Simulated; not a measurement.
Computed results, one entry a study.

```xyz
3
Lattice="3.925 0.000 0.000 -1.963 3.399 0.000 0.000 0.000 18.056" Properties=species:S:1:pos:R:3 subject="Bands by layer and vacuum level of monolayer T-SnSe2, strain +3 %" method="DFT, PBEsol, plane-wave PAW, scalar-relativistic; PAW set soft_1" program="unnamed code" settings_of_one_run="cutoff 420 eV, 12×12×1 k-mesh, Fermi-Dirac occupations, smearing width 0.02 eV, photon energies (21.2, 40.8, 1486.7, 5950, 9251.7) eV, gaussian fwhm 0.6 eV, lorentzian fwhm at zero 0.2 eV, lorentzian slope 0.08 eV per eV, sample temperature 300 K, light unpolarised, analyser angle 54.7 deg from the beam (unpolarised) or the polarisation (linear), emission gaussian fwhm 0.8 eV, emission angle 60 deg from the normal, DOS method Gaussian, spectral half width 0.2 eV, supercell matrix ([1, 0, 0], [0, 1, 0], [0, 0, 1]), paw, PAW set soft 1" cost="3 runs, 12 s in all on 4 threads of AMD EPYC 7B13 (Zen 3), shared host (the runs of this entry)" notes="At 1486.7 eV the valence spectrum has its highest listed peaks within 13 eV at 0.4 eV (Se 4p), 2.1 eV (Se 4p) and 11.7 eV (Se 4s), and the deeper Sn 4d line at 20.9 eV is higher still (without the spin–orbit splitting that a measurement shows). Spin–orbit coupling is left out, which matters for the heavy atoms here. The affinity uses the Kohn–Sham gap, which is too small, so the true affinity is lower and the true ionisation potential usually higher." ionisation_potential="6.27 eV" electron_affinity_kohn_sham="5.40 eV"
Se    0.000    2.266   10.567
Sn    0.000    0.000    9.028
Se    1.963    1.133    7.488
```

[Logs are printed without paths, hosts, clocks, repeated set-up lines and the standing remarks that a program may print on its own settings, such as how far it seeks lower states.]

[Hosts, paths, dates, database ids (printed as entryN), source tags and the programs' standing remarks are cut or masked in the printed files.]

[Maps of the electrostatic potential energy from the program leave out the sawtooth potential of an applied field or a dipole correction, so their vacuum need not be flat; work functions include it.]
